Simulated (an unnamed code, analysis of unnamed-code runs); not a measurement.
# Mg_Al in AlN (P6_3mc), charge −1, part 2 of 2

Wanted: the geometry of Mg_Al at charge −1 in AlN (P6_3mc), and the states that it brings. We take a cell of 96 host atoms with 1 Al taken out and 1 Mg put in.

unnamed code; plane-wave PAW DFT, r2SCAN; relaxation and single points of a defect supercell at fixed charge in a uniform background.

So far: Set-up; Relaxing the atoms, r2SCAN.

## Step 3: Single point on the relaxed structure

Level of this step: plane-wave PAW DFT, r2SCAN; single point of a charged defect supercell on the structure relaxed with r2SCAN (unnamed code).

This run also reports how far each state near the gap is spread.

qm1.point/input.yaml

```yaml
crystal:
  checkpoint: "../qm1.relax_smeared.run"
  host: checkpoint
total_charge: -1
basis:
  ecutwfc: 500
  xc_grid: 2
hamiltonian:
  xc: r2scan
kpoints:
  mp_grid: { grid: [1, 1, 1] }
scf:
  occupations: { method: fermi_dirac, width: 0.01 }
  max_iter: 80
output:
  forces: true
  eigenvalues: true
  charged_corrections:
    epsilon: [4.5, 4.5, 4.73]
    static_epsilon: [8.21, 8.21, 9.77]
    defect_position: [0.666667, 0.666667, 0.498591]
  eigenstates: { localisation: true }
  populations: true
  band_densities: [{ bands: [v1, v1] }, { bands: [c1, c1] }]
  write_density: true
  write_potential: true
  volumetric_format: npy
checkpoint:
  read: "../qm1.relax_smeared.run"
  write: "../qm1.point.run"
  compress: false
  write_wavefunctions: false
  write_every: 100000
```

On the command line:

```bash
dft run input.yaml --threads 4 --pin off --max-ram 8478MiB --backend cpu --events-out ev --progress --plain --runs-dir out
```

Numbers of over 12 decimals in the logs are rounded to 6 here.

Log:

```text
[...]
Warning: the atoms were moved onto the symmetric positions of the space group found under crystal.symmetry.tolerance 1.0e-5 (fractional; [...]
Warning: checkpoint.read: the run can stay near the saved state's solution: 78 site(s) moved relative to the saved geometry (max |Δs| = 5.758e-6 fractional); [...]
crystal.checkpoint: the structure is that of <dir>, a `relax` run, at its step 5: its result, under r2scan at a charge of -1 e; 96 atoms read, 0 with a starting moment; crystal.structure_sha256 for this input is
[...]
Crystal: 96 atoms, lattice volume = 998.726 Å³
Basis set: ecut = 500 eV, 25387 PW (Γ), exchange–correlation on 160×160×150 points (8 copies of the dense FFT grid, shifted against one another)
Bands: 292, of which v1, the nominal top of the filled ones, is band 196 counted from 1 (195 counted from 0)
Symmetry: 6 space group operations
[...]
k-points: 1
[...]
SCF iter   1: F=—  HF=-45942.196331 eV  |F-HF|=—  |Δ(HF+E_count)|=         —  Δρ=5.46e-7  dr2=2.95e-9  dr2_τ=8.64e-7  ethr=4.31e-8  ⟨swp⟩=10.0  Hψ=2693  notcnv=0  defer=1
eigensolver tolerance schedule: the retry pair's looser diagonalisation over-reported the residual by 57169.17 of it (diagonalisation noise at 3.87 of the residual, at the tolerance the schedule requests for it); [...]
[...]
SCF iter   2: F=—  HF=-45942.196590 eV  |F-HF|=—  |Δ(HF+E_count)|=   2.59e-4  Δρ=3.35e-7  dr2=1.14e-9  dr2_τ=7.15e-11  ethr=1.00e-12  ⟨swp⟩=25.0  Hψ=2545  notcnv=0
SCF iter   3: F=-45942.196590 eV  HF=-45942.196590 eV  |F-HF|=7.28e-11  |Δ(HF+E_count)|=  5.24e-10  Δρ=1.46e-7  dr2=2.14e-10  dr2_τ=2.70e-11  ethr=1.00e-12  ⟨swp⟩=5.0  Hψ=1091  notcnv=0
SCF 1 converged in 3 iterations: F = -45942.196590 eV  dr2 = 2.14e-10
[...]
SCF converged after 3 iterations
Free energy (F): -45942.196590 eV
[...]
Internal energy: -45942.196590 eV  (E = F + TS)
E sigma→0 (E₀):  -45942.196590 eV
Fermi energy:    9.449333 eV
[...]
--- Forces (eV/Å), atoms counted from 1 ---
  atom   1  Al    -0.00016352     0.00016290     0.00011107
  atom   2  Al     0.00016352     0.00016290     0.00011107
  [... 70 atoms left out ...]
  atom  73  Al     0.00004511     0.00002605    -0.00010264
  atom  74  Al    -0.00004511     0.00002605    -0.00010264
  [... 2 atoms left out ...]
  atom  77  Mg    -0.00000000    -0.00000000    -0.00078709
  [... 2 atoms left out ...]
  atom  80  N     -0.00000000     0.00000000     0.00100585
  [... 1 atom left out ...]
  atom  82  N      0.00034186     0.00019737     0.00084295
  atom  83  N     -0.00034186     0.00019737     0.00084295
  atom  84  N      0.00000000    -0.00039474     0.00084295
  atom  85  Al    -0.00007467    -0.00004311    -0.00073501
  atom  86  Al     0.00007467    -0.00004311    -0.00073501
  [... 5 atoms left out ...]
  atom  92  N      0.00000000     0.00000000     0.00050514
  [... 4 atoms left out ...]
  max |Σ_I F_I| component: 2.34e-2 eV/Å
[...]
F Makov-Payne    = n/a  (the rows are of the electrons' constant alone; dft place-levels tells what screens the charge)
[...]
--- Band table (eV) ---
[...]
--- Löwdin populations: 96 sites ---
  site symbol       q [e]
     0     Al      1.8512
     1     Al      1.8512
  [... 70 atoms left out ...]
    72     Al      1.8794
    73     Al      1.8794
  [... 2 atoms left out ...]
    76     Mg      8.3613
  [... 2 atoms left out ...]
    79      N      6.0872
  [... 1 atom left out ...]
    81      N      6.2246
    82      N      6.2246
    83      N      6.2246
    84     Al      1.8776
    85     Al      1.8776
  [... 5 atoms left out ...]
    91      N      6.2157
  [... 4 atoms left out ...]
  spilling = 0.008860 (of n_electrons = 392.000000)
--- Band densities, each state counted as filled ---
  window                                       electrons  max residual (eV)  cut levels
  bands: [v1, v1]                               2.000000             1.8e-9           0
  bands: [c1, c1]                               2.000000             1.4e-5           0
```

It took 8.3 s on 4 threads of Intel Xeon Gold 6455B (Sapphire Rapids), shared host; peak memory 1.6 GiB.

Reading the cycles: dr2 is the Hartree energy of the density residual (eV), the measure of convergence; HF is the Harris–Foulkes estimate of the energy, which meets the free energy F at convergence.

From eigenstates.tsv, first k-point; energies on the run's zero. The participation number counts the atoms that a state is spread over, of 96; bands count from 0.

```csv
spin,band,energy (eV),occupation,participation,largest share on,share
both,190,6.609,2.00,45.6,N83,0.06
both,191,6.609,2.00,45.6,N82,0.08
both,192,6.710,2.00,18.0,N92,0.21
both,193,6.930,2.00,9.7,N84,0.27
both,194,6.930,2.00,9.7,N82,0.24
both,195,7.067,2.00,16.5,N92,0.21
both,196,11.832,0.00,94.6,N22,0.01
both,197,12.638,0.00,88.6,Al5,0.02
both,198,12.638,0.00,88.6,Al29,0.02
both,199,12.927,0.00,73.6,Al61,0.02
both,200,12.927,0.00,73.6,Al37,0.02
```

Under r2SCAN at the zone centre alone, the highest filled state is spread over 17 of 96 atoms, and the lowest empty one, 4.76 eV above it, is spread over 95 of 96 atoms.

Löwdin populations of the atoms near the centre, and their excess over far atoms of the same element, which can also hold differences between inequivalent host sites (the log counts sites from 0):

```csv
atom,distance from the centre (Å),electrons,excess
Mg77,0.02,8.361,-
N82,2.02,6.225,0.138
N83,2.02,6.225,0.138
N84,2.03,6.225,0.138
N92,2.03,6.216,0.129
Al73,3.07,1.879,0.026
Al74,3.07,1.879,0.026
Al85,3.07,1.878,0.025
```

Smooth density of the highest filled band in the ac plane at fractional y = 0.667, through the centre, with atoms of Al and N and Mg within 0.45 Å of it.

Ten steps, logarithmic in the rise over the least value, from '0' (0.00 Å⁻³) to '9' (0.50 Å⁻³), each cell a mean:
```
420000000001236520000000000013
310000000000014642100000000002
421000000000024642000000000013
211000000000013321123210000011
100001000000011112456531000000
000122100000000013589742100000
000123200000000001479621000000
000023100000000012589731000000
000123210000000013588742100000
000011100000000002456531000000
110000000000011110122210000000
221000000000124432110100000011
431000000000025752113111000002
310000000001246431101000000013
320000000001256510000000000013
210000000001234310000000000012
100000000000122110011100000000
000011100000000000122110000000
000012100000000000123100000000
000012100000000000123100000000
000012100000000000133210000000
000011100000001000112100000000
100000000000112210001000000001
211000000001234421000000000012
```
Columns run along a (10.8 Å), rows up along c (10.0 Å). Atoms in or near the plane, at fractional coordinates: Al at (0.00, 0.25), Al at (0.17, 0.50), N at (0.17, 0.19), N at (0.00, 0.44), Al at (0.00, 0.75), Al at (0.17, 0.00), N at (0.17, 0.69), N at (0.00, 0.94), Al at (0.50, 0.25), Mg at (0.67, 0.50), N at (0.67, 0.19), N at (0.49, 0.44), Al at (0.50, 0.75), Al at (0.67, 0.00) and more.

Smooth density of the lowest empty band in the ac plane at fractional y = 0.667, through the centre, with atoms of Al and N and Mg within 0.45 Å of it.

Values in units of 1e-2 Å⁻³, 13 rows by 16 columns, each cell a mean:
```
1.7 0.1 0.1 0.2 0.2 0.2 0.1 1.2 1.5 0.1 0.1 0.1 0.2 0.3 0.1 1.0
0.5 0.1 0.2 0.2 0.3 0.3 0.2 0.2 0.4 0.1 0.1 0.2 0.2 0.3 0.1 0.3
0.1 0.1 0.1 0.1 0.3 0.5 0.4 0.2 0.1 0.1 0.1 0.1 0.2 0.4 0.3 0.1
0.1 0.1 1.4 0.8 0.1 0.3 0.3 0.1 0.1 0.1 1.2 0.7 0.1 0.3 0.2 0.1
0.2 0.1 0.9 0.5 0.1 0.2 0.2 0.2 0.2 0.1 0.5 0.3 0.1 0.2 0.2 0.2
0.1 0.1 0.1 0.1 0.3 0.3 0.2 0.1 0.1 0.1 0.0 0.1 0.2 0.4 0.3 0.1
0.9 0.1 0.1 0.1 0.2 0.2 0.1 0.4 0.5 0.0 0.0 0.1 0.2 0.3 0.1 0.5
1.4 0.1 0.2 0.2 0.1 0.1 0.1 0.8 0.9 0.1 0.1 0.1 0.2 0.2 0.1 0.7
0.1 0.1 0.2 0.2 0.2 0.3 0.1 0.1 0.1 0.1 0.1 0.1 0.3 0.4 0.3 0.1
0.1 0.1 0.4 0.2 0.2 0.3 0.2 0.1 0.1 0.1 0.4 0.2 0.2 0.4 0.3 0.1
0.1 0.1 1.7 1.0 0.1 0.2 0.2 0.2 0.2 0.1 1.7 1.0 0.1 0.2 0.2 0.1
0.2 0.1 0.2 0.1 0.2 0.3 0.3 0.2 0.2 0.1 0.2 0.1 0.2 0.3 0.3 0.2
0.1 0.1 0.1 0.2 0.4 0.4 0.2 0.1 0.2 0.1 0.1 0.2 0.4 0.4 0.2 0.1
```
Columns run along a (10.8 Å), rows up along c (10.0 Å). Atoms in or near the plane, at fractional coordinates: Al at (0.00, 0.25), Al at (0.17, 0.50), N at (0.17, 0.19), N at (0.00, 0.44), Al at (0.00, 0.75), Al at (0.17, 0.00), N at (0.17, 0.69), N at (0.00, 0.94), Al at (0.50, 0.25), Mg at (0.67, 0.50), N at (0.67, 0.19), N at (0.49, 0.44), Al at (0.50, 0.75), Al at (0.67, 0.00) and more.

Valence density in the ac plane at fractional y = 0.667, through the centre, with atoms of Al and N and Mg within 0.45 Å of it. It is the smooth field of the valence electrons, not physical close to the nuclei.

Values in e/Å³, 13 rows by 16 columns, each cell a mean:
```
 3  1  0  0  0  0  0  2  3  1  0  0  0  0  0  2
 1  0  0  0  0  0  0  1  1  0  0  0  0  0  0  1
 0  0  0  0  0  0  0  0  0  0  1  0  0  0  0  0
 0  1  3  2  0  0  0  0  0  1  3  2  0  0  0  0
 0  1  2  1  0  0  0  0  0  0  2  1  0  0  0  0
 0  0  0  0  0  0  0  0  0  0  2  1  0  0  0  0
 2  1  0  0  0  0  0  2  1  1 14  7  0  0  0  1
 3  1  0  0  0  0  0  2  2  0  1  0  0  0  0  2
 1  0  0  0  0  0  0  1  1  0  0  0  0  0  0  0
 0  0  1  1  0  0  0  0  0  0  1  1  0  0  0  0
 0  1  3  2  0  0  0  0  0  1  3  2  0  0  0  0
 0  0  1  1  0  0  0  0  0  0  1  1  0  0  0  0
 1  0  0  0  0  0  0  1  1  0  0  0  0  0  0  0
```
Columns run along a (10.8 Å), rows up along c (10.0 Å). Atoms in or near the plane, at fractional coordinates: Al at (0.00, 0.25), Al at (0.17, 0.50), N at (0.17, 0.19), N at (0.00, 0.44), Al at (0.00, 0.75), Al at (0.17, 0.00), N at (0.17, 0.69), N at (0.00, 0.94), Al at (0.50, 0.25), Mg at (0.67, 0.50), N at (0.67, 0.19), N at (0.49, 0.44), Al at (0.50, 0.75), Al at (0.67, 0.00) and more.

From the caveats of place-levels on the r2SCAN run of this state at the zone centre alone, each cut to its opening words:

- charge −1: it parts from the run at its places by a charge that spreads by about 3.6 Å along one vector (1.7 Å or more is wide), by its potential at epsilon [4.5, 4.5, [...]
- charge −1: its only k-point is the zone centre, where a defect's energies can be off by tenths of an eV or more

## Step 4: Summary of results

```
charge                                                                 : −1
total moment                                                           : none, the run has no spin polarisation
energy gained in the first finished relaxation of this state as set up : 3.32 eV, from the randomly displaced start
largest displacement from the ideal sites                              : 0.14 Å
neighbours of Mg77                                                     : N 2.02, N 2.02, N 2.02, N 2.05, N 3.05, Al 3.06, Al 3.06, Al 3.06, Al 3.09, Al 3.09, Al 3.09, Al 3.11, Al 3.11, Al 3.11 Å
move of Mg77 off its site                                              : 0.02 Å
highest filled state at the first k-point                              : spread over 17 of 96 atoms
lowest empty state at the first k-point                                : 4.76 eV above it, spread over 95 of 96 atoms
```

**Reading.** At charge −1 the cell relaxes by 3.32 eV from its start (a figure that depends in part on that start) in its first finished relaxation; after the last one (r2SCAN) atoms stand up to 0.14 Å from the ideal sites; at the first k-point the highest filled state is spread over 17 of 96 atoms and the lowest empty one lies 4.76 eV above it. place-levels (r2SCAN) holds charge −1 at 0 μB, and puts (0/−1) at 0.38 eV above the valence top, with a gap of 4.88 eV. The energy fell by 3.318 eV from the randomly displaced start; against the sites as typed, N84 ends farthest off, by 0.14 Å, once the mean shift is taken out. Against a neutral run at the same places, place-levels reads the difference in charge as wide (3.62 Å where it is widest against the cell, wide from 1.72 Å); the carrier so read can be that of either run. Limits: sampling at the zone centre alone can move energies of charged and open-shell states by tenths of an eV or more in cells of this size; r2SCAN makes the gap too small and tends to spread out bound carriers.

[Logs are printed without paths, hosts, clocks, repeated set-up lines and the standing remarks that a program may print on its own settings, such as how far it seeks lower states.]

[Hosts, paths, dates, database ids (printed as entryN), source tags and the programs' standing remarks are cut or masked in the printed files.]

[A defect's name tells the site on which it was built; relaxed atoms can leave that site.]

[For some hosts the program warned that the k-mesh of the response run may be too coarse for force constants and the static dielectric constant; such warnings are not shown here.]
